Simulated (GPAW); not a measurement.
An input for GPAW 26.7.0 (RbBr (Pm-3m)):

```python
import json
import numpy as np
from gpaw.mpi import world
from gpaw import GPAW

calc = GPAW('gs.gpw').fixed_density(kpts={'size': (6, 6, 6), 'gamma': True},
    nbands=91,
    convergence={'bands': 78},
    txt='nscf.txt')
calc.write('full.gpw', mode='all')
res = {}
kpts = calc.get_ibz_k_points()
res['kpts'] = kpts
res['eigenvalues'] = [calc.get_eigenvalues(kpt=k) for k in range(len(kpts))]
res['n_electrons'] = calc.get_number_of_electrons()

if world.rank == 0:
    with open('result.json', 'w') as f:
        json.dump(res, f, default=lambda x: x.tolist())
```

```sh
mpirun -n 4 gpaw python run.py
```

The stored states that it reads are on a 6×6×6 mesh. The structure is cubic, space group Pm-3m (No. 221). Conventional cell: a = 4.126 Å, b = 4.126 Å, c = 4.126 Å, α = 90.00°, β = 90.00°, γ = 90.00°. Nearest to Rb lie 8 Br at 3.57 Å. Br has 8 Rb at 3.57 Å nearest. Farther neighbours and most contacts between anions are not listed.

**Question.** Estimate wall time and host memory on 4 MPI ranks of Arm Neoverse V1, shared host.

It took 19 s; on shared hardware allow 9.4 s to 38 s. Peak host memory was 0.78 GiB.

[Paths, hosts, dates, memory and timing lines, banners, echoed tables and standing remarks are left out of the program output.]

[Logs are printed without paths, hosts, clocks, repeated set-up lines and the standing remarks that a program may print on its own settings, such as how far it seeks lower states.]

[Runs of the session that timed out or met a known fault of the program may be left out.]

[Hosts, paths, dates, database ids (printed as entryN), source tags and the programs' standing remarks are cut or masked in the printed files.]
